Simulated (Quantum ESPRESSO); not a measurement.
# O K ELNES/XANES of Nd2SeO2 (P-3m1) from DFT

Aim: the near-edge shape at the O K edge of Nd2SeO2 (P-3m1), and what the core hole does to it.

Method: X-ray absorption near-edge structure, plane-wave PAW LDA, one-electron final states by a Lanczos continued fraction, without spin-orbit coupling, in Quantum ESPRESSO 7.5.

## Step 1: The starting structure

The structure is trigonal, space group P-3m1 (No. 164). The conventional cell has a = 3.975 Å, b = 3.975 Å, c = 6.985 Å, α = 90.00°, β = 90.00°, γ = 120.00°. Nearest to Nd lie 4 O at 2.31 to 2.38 Å and 3 Se at 3.06 Å. Se has 6 Nd at 3.06 Å nearest. Nearest to O lie 4 Nd at 2.31 to 2.38 Å. Farther neighbours and most contacts between anions are not listed.

As a file:

```cif
data_structure
_symmetry_space_group_name_H-M 'P-3m1'
_symmetry_Int_Tables_number 164
_cell_length_a 3.9750
_cell_length_b 3.9750
_cell_length_c 6.9850
_cell_angle_alpha 90.000
_cell_angle_beta 90.000
_cell_angle_gamma 120.000
_cell_volume 95.58
loop_
_atom_site_label
_atom_site_type_symbol
_atom_site_symmetry_multiplicity
_atom_site_Wyckoff_symbol
_atom_site_fract_x
_atom_site_fract_y
_atom_site_fract_z
_atom_site_occupancy
Nd1 Nd 2 d 0.66667 0.33333 0.71000 1
Se1 Se 1 a 0.00000 0.00000 0.00000 1
O1 O 2 d 0.66667 0.33333 0.38000 1
```

## Step 2: Ground state of the crystal

The ground state comes first: it tells whether the system has a gap, which decides how the excited electron is treated.

Input file scf.in:

```
&control
   calculation='scf', prefix='x', pseudo_dir='../pp', outdir='tmp', tprnfor=.true.
/
&system
   ibrav=0, nat=5, ntyp=4, nbnd=24
   ecutwfc=50, ecutrho=360
   occupations='smearing', smearing='mv', degauss=0.015
/
&electrons
   conv_thr=5.0e-08, electron_maxstep=120
   mixing_beta=0.5
/
ATOMIC_SPECIES
Nd 1.0 Nd.lda-spdn-kjpaw.UPF
Se 1.0 Se.lda-n-kjpaw.UPF
O3 1.0 O.lda-n-kjpaw.UPF
O 1.0 O.lda-n-kjpaw.UPF
CELL_PARAMETERS angstrom
  3.97500000 0.00000000 0.00000000
  -1.98750000 3.44245098 0.00000000
  0.00000000 0.00000000 6.98500000
ATOMIC_POSITIONS crystal
Nd   0.66666667 0.33333333 0.71000000
Nd   0.33333333 0.66666667 0.29000000
Se   0.00000000 0.00000000 0.00000000
O3   0.66666667 0.33333333 0.38000000
O    0.33333333 0.66666667 0.62000000
K_POINTS automatic
8 8 4 0 0 0
```

Input file Nd.lda-spdn-kjpaw.ld1.in:

```
&input
   title='Nd', zed=60., rel=1, iswitch=3, dft='PZ',
   config='[Xe] 4f3.0 5d1.0 6s1.5 6p0.5'
/
&inputp
   file_pseudopw='Nd.lda-spdn-kjpaw.UPF', author='',
   lpaw=.true.,
   pseudotype=3,
   lloc=-1,
   rcloc=2.0,
   which_augfun='PSQ',
   rmatch_augfun_nc=.true.,
   nlcc=.true.,
   new_core_ps=.true.,
   rcore=1.1,
   tm=.true.,
   lgipaw_reconstruction=.true., use_paw_as_gipaw=.true.
/
6
5S  1  0  2.00  0.00  1.40  1.70  0.0
6S  2  0  1.50  0.00  1.40  1.70  0.0
5P  2  1  6.00  0.00  1.40  1.90  0.0
6P  3  1  0.50  0.00  1.40  1.90  0.0
5D  3  2  1.00  0.00  1.40  1.80  0.0
5D  3  2  0.00  2.00  1.40  1.80  0.0
```

Input file Se.lda-n-kjpaw.ld1.in:

```
&input
   title='Se', zed=34., rel=1, iswitch=3, dft='PZ',
   config='[Ar] 4s2 4p4 3d10 4d-1'
/
&inputp
   file_pseudopw='Se.lda-n-kjpaw.UPF', author='',
   lpaw=.true.,
   pseudotype=3,
   lloc=2,
   which_augfun='PSQ',
   rmatch_augfun_nc=.true.,
   nlcc=.true.,
   new_core_ps=.true.,
   rcore=1.8,
   tm=.true.,
   lgipaw_reconstruction=.true., use_paw_as_gipaw=.true.
/
5
4S  1  0  2.00  0.00  1.50  1.90  0.0
4S  1  0  0.00  0.30  1.50  1.90  0.0
4P  2  1  4.00  0.00  1.50  1.90  0.0
4P  2  1  0.00  0.30  1.50  1.90  0.0
4D  3  2 -2.00  0.50  1.90  1.90  0.0
```

Input file O.lda-n-kjpaw.ld1.in:

```
&input
   title='O', zed=8., rel=1, iswitch=3, dft='PZ',
   config='[He] 2s2 2p4'
/
&inputp
   file_pseudopw='O.lda-n-kjpaw.UPF', author='',
   lpaw=.true.,
   pseudotype=3,
   lloc=-1,
   rcloc=1.1,
   which_augfun='PSQ',
   rmatch_augfun_nc=.true.,
   nlcc=.true.,
   new_core_ps=.true.,
   rcore=0.7,
   tm=.true.,
   lgipaw_reconstruction=.true., use_paw_as_gipaw=.true.
/
4
2S  1  0  2.00  0.00  1.00  1.30  0.0
2S  1  0  0.00  1.00  1.00  1.30  0.0
2P  2  1  4.00  0.00  0.90  1.35  0.0
2P  2  1  0.00  0.05  0.90  1.35  0.0
```

Command:

```console
$ OMP_NUM_THREADS=1 mpirun --oversubscribe --bind-to none -np 4 pw.x -nk 4 -in scf.in > scf.out
```

Output:

```text
     [... banner and references ...]
using ibrav=0 with symmetry is DISCOURAGED, use correct ibrav instead

     G-vector sticks info
     --------------------

     Using Slab Decomposition

     bravais-lattice index     =            0
     lattice parameter (alat)  =       7.5117  a.u.
     unit-cell volume          =     645.0122 (a.u.)^3
     number of atoms/cell      =            5
     number of atomic types    =            4
     number of electrons       =        40.00
     number of Kohn-Sham states=           24
     kinetic-energy cutoff     =      50.0000  Ry
     charge density cutoff     =     360.0000  Ry
     scf convergence threshold =      5.0E-08
     mixing beta               =       0.5000
     number of iterations used =            8  plain     mixing
     Exchange-correlation= SLA  PZ   NOGX NOGC
                           (   1   1   0   0   0   0   0)

     celldm(1)=   7.511661  celldm(2)=   0.000000  celldm(3)=   0.000000
     celldm(4)=   0.000000  celldm(5)=   0.000000  celldm(6)=   0.000000

     crystal axes: (cart. coord. in units of alat)
               a(1) = (   1.000000   0.000000   0.000000 )
               a(2) = (  -0.500000   0.866025   0.000000 )
               a(3) = (   0.000000   0.000000   1.757233 )

     reciprocal axes: (cart. coord. in units 2 pi/alat)
               b(1) = (  1.000000  0.577350 -0.000000 )
               b(2) = (  0.000000  1.154701  0.000000 )
               b(3) = (  0.000000 -0.000000  0.569077 )

     PseudoPot. #1 for Nd:     Pseudo is Projector augmented-wave + core cor, Zval = 11.0

     PseudoPot. #2 for Se:     Pseudo is Projector augmented-wave + core cor, Zval =  6.0

     ../pp/O.lda-n-kjpaw.UPF
     Pseudo is Projector augmented-wave + core cor, Zval =  6.0
     Shape of augmentation charge: PSQ
     Using radial grid of 1095 points,  4 beta functions with:
                l(1) =   0
                l(2) =   0
                l(3) =   1
                l(4) =   1
     Q(r) pseudized with 0 coefficients

     ../pp/O.lda-n-kjpaw.UPF
     Pseudo is Projector augmented-wave + core cor, Zval =  6.0
     Shape of augmentation charge: PSQ
     Using radial grid of 1095 points,  4 beta functions with:
                l(1) =   0
                l(2) =   0
                l(3) =   1
                l(4) =   1
     Q(r) pseudized with 0 coefficients

     atomic species   valence    mass     pseudopotential
     Nd               11.00     1.00000     Nd( 1.00)
     Se                6.00     1.00000     Se( 1.00)
     O3                6.00     1.00000     O ( 1.00)
     O                 6.00     1.00000     O ( 1.00)

      6 Sym. Ops. (no inversion) found

   Cartesian axes

     site n.     atom                  positions (alat units)
         1        Nd     tau(   1) = (   0.5000000   0.2886751   1.2476352  )
         2        Nd     tau(   2) = (  -0.0000000   0.5773503   0.5095975  )
         3        Se     tau(   3) = (   0.0000000   0.0000000   0.0000000  )
         4        O3     tau(   4) = (   0.5000000   0.2886751   0.6677484  )
         5        O      tau(   5) = (  -0.0000000   0.5773503   1.0894843  )

     number of k points=    35  Marzari-Vanderbilt smearing, width (Ry)=  0.0150
                       cart. coord. in units 2pi/alat
        k(    1) = (   0.0000000   0.0000000   0.0000000), wk =   0.0078125
        k(    2) = (   0.0000000   0.0000000   0.1422691), wk =   0.0156250
        k(    3) = (   0.0000000   0.0000000  -0.2845383), wk =   0.0078125
        k(    4) = (   0.0000000   0.1443376   0.0000000), wk =   0.0468750
        k(    5) = (   0.0000000   0.1443376   0.1422691), wk =   0.0468750
[...]
k(   33) = (   0.0000000  -0.4330127   0.1422691), wk =   0.0468750
        k(   34) = (  -0.1250000  -0.3608439   0.1422691), wk =   0.0937500
        k(   35) = (  -0.1250000  -0.5051815   0.1422691), wk =   0.0937500

[...]
estimated scf accuracy    <       0.00001760 Ry

     iteration # 11     ecut=    50.00 Ry     beta= 0.50
     Davidson diagonalization with overlap
     ethr =  2.62E-08,  avg # of iterations =  3.5

     total energy              =   -1236.18790198 Ry
     estimated scf accuracy    <       0.00000277 Ry

     iteration # 12     ecut=    50.00 Ry     beta= 0.50
     Davidson diagonalization with overlap
     ethr =  6.94E-09,  avg # of iterations =  4.7

     End of self-consistent calculation

          k = 0.0000 0.0000 0.0000 (  3851 PWs)   bands (ev):

   -27.1907 -27.1058  -9.8960  -8.2270  -8.2036  -8.2036  -8.0724  -8.0724
    -7.1669  -6.1953  -1.9598   5.6140   5.6140   5.8160   6.0186   6.0186
     6.1511   8.6194   9.2460   9.2460  11.7572  12.9984  12.9984  13.6409

          k = 0.0000 0.0000 0.1423 (  3906 PWs)   bands (ev):

   -27.1890 -27.1076  -9.8687  -8.3048  -8.2025  -8.2025  -8.0736  -8.0736
    -7.1745  -6.1002  -2.0265   5.5526   5.5526   5.7032   6.0706   6.0706
[...]
k = 0.0000 0.0000-0.2845 (  3906 PWs)   bands (ev):

[...]
k = 0.0000 0.1443 0.0000 (  3859 PWs)   bands (ev):

[...]
k = 0.0000 0.1443 0.1423 (  3873 PWs)   bands (ev):

[...]
k = 0.0000 0.1443-0.2845 (  3864 PWs)   bands (ev):

[...]
k = 0.0000 0.2887 0.0000 (  3853 PWs)   bands (ev):

[...]
k = 0.0000 0.2887-0.2845 (  3862 PWs)   bands (ev):

[...]
k = 0.0000 0.4330-0.2845 (  3824 PWs)   bands (ev):

[...]
k = 0.0000-0.5774 0.0000 (  3838 PWs)   bands (ev):

[...]
k = 0.0000-0.5774 0.1423 (  3838 PWs)   bands (ev):

[...]
k = 0.0000-0.5774-0.2845 (  3828 PWs)   bands (ev):

[...]
k = 0.1250 0.2165-0.2845 (  3872 PWs)   bands (ev):

[...]
k = 0.1250 0.3608-0.2845 (  3864 PWs)   bands (ev):

[...]
k = 0.1250 0.5052-0.2845 (  3834 PWs)   bands (ev):

[...]
k = 0.2500 0.4330 0.1423 (  3855 PWs)   bands (ev):

[...]
k = 0.2500 0.4330-0.2845 (  3856 PWs)   bands (ev):

[...]
k = 0.2500 0.5774 0.0000 (  3848 PWs)   bands (ev):

[...]
k = 0.2500 0.5774 0.1423 (  3849 PWs)   bands (ev):

[...]
k = 0.2500 0.5774-0.2845 (  3846 PWs)   bands (ev):

[...]
k = 0.0000-0.1443 0.1423 (  3873 PWs)   bands (ev):

[...]
k = 0.0000-0.2887 0.1423 (  3858 PWs)   bands (ev):

[...]
k = 0.0000-0.4330 0.1423 (  3840 PWs)   bands (ev):

[...]
k =-0.1250-0.3608 0.1423 (  3850 PWs)   bands (ev):

[...]
k =-0.1250-0.5052 0.1423 (  3845 PWs)   bands (ev):

   -27.1161 -27.0890 -10.0954  -9.8912  -8.4842  -8.3531  -8.2386  -8.1838
    -5.7303  -5.4797  -1.7940   5.2704   6.0193   6.2195   6.2775   6.6680
     7.4232   7.6887   7.8333   8.3276  12.1385  13.3690  13.8336  14.2804

     the Fermi energy is    10.2722 ev

!    total energy              =   -1236.18790286 Ry
     total all-electron energy =    -43622.884997 Ry
     estimated scf accuracy    <       0.00000002 Ry
     smearing contrib. (-TS)   =       0.00000000 Ry
     internal energy E=F+TS    =   -1236.18790286 Ry

     The total energy is F=E-TS. E is the sum of the following terms:
     one-electron contribution =     -43.76360433 Ry
     hartree contribution      =      46.56735430 Ry
     xc contribution           =    -158.07076168 Ry
     ewald contribution        =    -176.69729927 Ry
     one-center paw contrib.   =    -904.22359188 Ry

     convergence has been achieved in  12 iterations

     Forces acting on atoms (cartesian axes, Ry/au):

     atom    1 type  1   force =     0.00000000    0.00000000   -0.00810552
     atom    2 type  1   force =     0.00000000    0.00000000    0.00811297
     atom    3 type  2   force =     0.00000000    0.00000000   -0.00000449
     atom    4 type  3   force =     0.00000000   -0.00000000   -0.01180127
     atom    5 type  4   force =     0.00000000    0.00000000    0.01179831

     Total force =     0.020248     Total SCF correction =     0.000181

     XML data file, charge density, pseudopotentials, collected wavefunctions

=------------------------------------------------------------------------------=
   JOB DONE.
=------------------------------------------------------------------------------=
```

The job ended after 27 s (4 MPI ranks of Arm Neoverse V1, shared host; peak memory 0.16 GiB).

Absorbing atoms carry a label of their own (element plus a letter or digit), as the spectrum program needs them as separate species.

The mesh shows a gap of 2.13 eV, so the hole is first treated in a charged cell, without the excited electron.

## Step 3: Spectrum without a core hole, O atom 4

Without a hole the spectrum is the empty density of states of the right symmetry on the absorber, weighted by matrix elements. It needs only the small cell and serves as the baseline.

The absorber has 1 Nd at 2.31 Å and 3 Nd at 2.38 Å (distorted tetrahedral, site symmetry 3m).

Input file xspectra.in:

```
&input_xspectra
   calculation='xanes_dipole', edge='K'
   prefix='x', outdir='tmp', xiabs=3, xe0=10.4483
   xonly_plot=.false., x_save_file='xanes.sav'
   xniter=3000, xcheck_conv=20, xerror=0.005
   xcoordcrys=.false., xepsilon(1)=1, xepsilon(2)=0, xepsilon(3)=0
/
&plot
   xnepoint=413, xemin=-10, xemax=45, terminator=.true., cut_occ_states=.true.
   xgamma=0.4
/
&pseudos
   filecore='../O.wfc'
/
&cut_occ
   cut_desmooth=0.1, cut_stepl=0.05, cut_stepu=0.05, cut_ierror=1e-5
/
7 7 3 0 0 0
```

Command:

```console
$ OMP_NUM_THREADS=1 mpirun --oversubscribe --bind-to none -np 4 xspectra.x -nk 4 -in xspectra.in > xspectra.out
```

Output:

```text
     [... banner and references ...]
Reading input_file

     calculation: xanes_dipole

     xepsilon  [cartesian coordinates]:   1.000000   0.000000   0.000000

     xonly_plot: FALSE
        => complete calculation: Lanczos + spectrum plot

     filecore (core-wavefunction file): ../O.wfc

     main plot parameters:
        cut_occ_states: TRUE
        gamma_mode:  constant
        -> using xgamma [eV]:  0.40
        xemin [eV]: -10.00
        xemax [eV]:  45.00
        xnepoint:  413
        xe0 [eV]:  10.448300 (energy zero read in input file)

[...]
Results of STEP 1 successfully written in x_save_file
     x_save_file name:
     ->  xanes.sav
     x_save_file version:  2

     ... End STEP 1 ...

     ... Begin STEP 2 ...

     The spectrum is calculated using the following parameters:
        xe0 [eV]:   10.4483
        the occupied states are elimintate from the spectrum
        xemin [eV]: -10.00
        xemax [eV]:  45.00
        xnepoint:  413
        constant broadening parameter [eV]:    0.400
        Core level energy [eV]:  -543.1
         (from electron binding energy of neutral atoms in X-ray data booklet)

     Cross-section successfully written in xanes.dat

     ... End STEP 2 ...

                                END JOB XSpectra
```

Elapsed: 91 s, on 4 MPI ranks; peak memory 0.13 GiB.

The O K spectrum, O atom 4, no core hole (energy from the lowest empty level; intensity scaled to a mean of 1 over the first 20 eV; the points at xe0, where the cut of filled states can leave a spike, are interpolated; polarised curves are means over the symmetry-equivalent atoms):

| E (eV) | isotropic | ε ⊥ c | ε ∥ c |
| --- | --- | --- | --- |
| -2.0 | 0.07 | 0.07 | 0.05 |
| -1.5 | 0.09 | 0.10 | 0.06 |
| -1.0 | 0.13 | 0.15 | 0.09 |
| -0.5 | 0.20 | 0.24 | 0.12 |
| 0.0 | 0.42 | 0.53 | 0.21 |
| 0.5 | 0.93 | 1.17 | 0.44 |
| 1.0 | 1.12 | 1.36 | 0.65 |
| 1.5 | 0.94 | 0.96 | 0.91 |
| 2.0 | 0.96 | 0.89 | 1.09 |
| 2.5 | 1.13 | 1.06 | 1.27 |
| 3.0 | 1.39 | 1.31 | 1.53 |
| 3.5 | 1.39 | 1.34 | 1.48 |
| 4.0 | 1.76 | 1.85 | 1.58 |
| 4.5 | 1.73 | 1.72 | 1.76 |
| 5.0 | 1.51 | 1.43 | 1.66 |
| 5.5 | 1.57 | 1.68 | 1.35 |
| 6.0 | 1.35 | 1.56 | 0.92 |
| 6.5 | 1.04 | 1.14 | 0.84 |
| 7.0 | 1.05 | 1.08 | 0.98 |
| 7.5 | 0.91 | 0.89 | 0.97 |
| 8.0 | 0.79 | 0.74 | 0.89 |
| 8.5 | 0.86 | 0.78 | 1.03 |
| 9.0 | 0.99 | 0.81 | 1.34 |
| 9.5 | 1.03 | 0.94 | 1.21 |
| 10.0 | 0.96 | 0.98 | 0.92 |
| 10.5 | 0.84 | 0.86 | 0.79 |
| 11.0 | 1.01 | 1.04 | 0.94 |
| 11.5 | 1.06 | 1.14 | 0.90 |
| 12.0 | 1.05 | 1.11 | 0.94 |
| 12.5 | 1.01 | 1.01 | 1.02 |
| 13.0 | 0.93 | 0.89 | 0.99 |
| 13.5 | 0.86 | 0.83 | 0.90 |
| 14.0 | 0.79 | 0.81 | 0.76 |
| 14.5 | 0.72 | 0.74 | 0.68 |
| 15.0 | 0.73 | 0.73 | 0.73 |
| 15.5 | 0.81 | 0.81 | 0.80 |
| 16.0 | 0.86 | 0.94 | 0.71 |
| 16.5 | 0.83 | 0.90 | 0.70 |
| 17.0 | 0.80 | 0.79 | 0.82 |
| 17.5 | 0.72 | 0.70 | 0.78 |
| 18.0 | 0.71 | 0.72 | 0.68 |
| 18.5 | 0.82 | 0.79 | 0.89 |
| 19.0 | 0.81 | 0.79 | 0.85 |
| 19.5 | 0.70 | 0.68 | 0.74 |
| 20.0 | 0.74 | 0.71 | 0.79 |
| 20.5 | 0.75 | 0.73 | 0.80 |
| 21.0 | 0.67 | 0.66 | 0.70 |
| 21.5 | 0.72 | 0.77 | 0.63 |
| 22.0 | 0.68 | 0.73 | 0.59 |
| 22.5 | 0.72 | 0.80 | 0.57 |
| 23.0 | 0.77 | 0.81 | 0.70 |
| 23.5 | 0.76 | 0.76 | 0.76 |
| 24.0 | 0.78 | 0.76 | 0.81 |
| 24.5 | 0.70 | 0.67 | 0.75 |
| 25.0 | 0.66 | 0.63 | 0.74 |
| 25.5 | 0.74 | 0.66 | 0.89 |
| 26.0 | 0.69 | 0.63 | 0.79 |
| 26.5 | 0.70 | 0.69 | 0.71 |
| 27.0 | 0.73 | 0.73 | 0.73 |
| 27.5 | 0.76 | 0.78 | 0.72 |
| 28.0 | 0.70 | 0.74 | 0.61 |
| 28.5 | 0.63 | 0.66 | 0.55 |
| 29.0 | 0.60 | 0.63 | 0.54 |
| 29.5 | 0.63 | 0.64 | 0.60 |
| 30.0 | 0.63 | 0.65 | 0.58 |
| 30.5 | 0.62 | 0.63 | 0.59 |
| 31.0 | 0.64 | 0.64 | 0.63 |
| 31.5 | 0.61 | 0.59 | 0.65 |
| 32.0 | 0.53 | 0.48 | 0.64 |

Main maxima below 24 eV (height): 0.8 eV (1.18), 4.3 eV (1.88), 5.5 eV (1.57), 7.0 eV (1.05), 9.6 eV (1.05) and 12.2 eV (1.06). A K edge sees empty p states on the absorber.

## Step 4: Another broadening

The final state's lifetime shortens with energy, so measured features broaden above the edge; the saved Lanczos coefficients are redrawn with a width that grows.

Input file xspectra_plot.in:

```
&input_xspectra
   calculation='xanes_dipole', edge='K'
   prefix='x', outdir='tmp', xiabs=3, xe0=10.4483
   xonly_plot=.true., x_save_file='xanes.sav'
   xniter=3000, xcheck_conv=20, xerror=0.005
   xcoordcrys=.false., xepsilon(1)=1, xepsilon(2)=0, xepsilon(3)=0
/
&plot
   xnepoint=413, xemin=-10, xemax=45, terminator=.true., cut_occ_states=.true.
   gamma_mode='variable', gamma_energy(1)=4, gamma_energy(2)=25, gamma_value(1)=0.3, gamma_value(2)=2.5
/
&pseudos
   filecore='../O.wfc'
/
&cut_occ
   cut_desmooth=0.1, cut_stepl=0.05, cut_stepu=0.05, cut_ierror=1e-5
/
7 7 3 0 0 0
```

Command:

```console
$ OMP_NUM_THREADS=1 xspectra.x -in xspectra_plot.in > xspectra_plot.out
```

Output:

```text
     [... banner and references ...]
Reading input_file
     -------------------------------------------------------------------------

     calculation: xanes_dipole

     xonly_plot: TRUE
        => only the spectrum plot

     main plot parameters:
        cut_occ_states: TRUE
        gamma_mode:  variable
        -> first, constant up to point ( 4.00, 0.30) [eV]
        -> then, linear up to point (25.00, 2.50) [eV]
        -> finally, constant up to xemax
        xemin [eV]: -10.00
        xemax [eV]:  45.00
        xnepoint:  413
[...]
xemin [eV]: -10.00
        xemax [eV]:  45.00
        xnepoint:  413
        energy-dependent broadening parameter:
         -> first, constant up to point ( 4.00, 0.30) [eV]
         -> then, linear up to point (25.00, 2.50) [eV]
         -> finally, constant up to xemax
        Core level energy [eV]:  -543.1
         (from electron binding energy of neutral atoms in X-ray data booklet)

     Cross-section successfully written in xanes.dat

     -------------------------------------------------------------------------
                                END JOB XSpectra
     -------------------------------------------------------------------------
[key lines of the parts left out:]
Fermi level [eV]:   9.3813
```

Elapsed: 4.3 s, on 1 MPI rank; peak memory 0.05 GiB.

With a Lorentzian half width 0.3 eV up to 4 eV, rising linearly to 2.5 eV at 25 eV (counted from xe0, 1.1 eV below the zero used here), the maxima are 0.8 eV (1.37), 1.7 eV (1.04), 2.9 eV (1.47), 4.2 eV (1.86) and 9.5 eV (0.96).

[end of part 1 of 4]

[Banner, clock and machine lines of the logs are left out without a mark of their own.]

[Logs are printed without paths, hosts, clocks, repeated set-up lines and the standing remarks that a program may print on its own settings, such as how far it seeks lower states.]

[Hosts, paths, dates, database ids (printed as entryN), source tags and the programs' standing remarks are cut or masked in the printed files.]

[Lists of maxima count a maximum above −3 eV only where it reaches 4 % of the highest in the window and stands out from its surroundings by 2 % of it (1.5 % where it reaches 55 %); shoulders and weaker maxima are passed over, and of the rest the first, up to two pre-edge ones and the few strongest are named.]
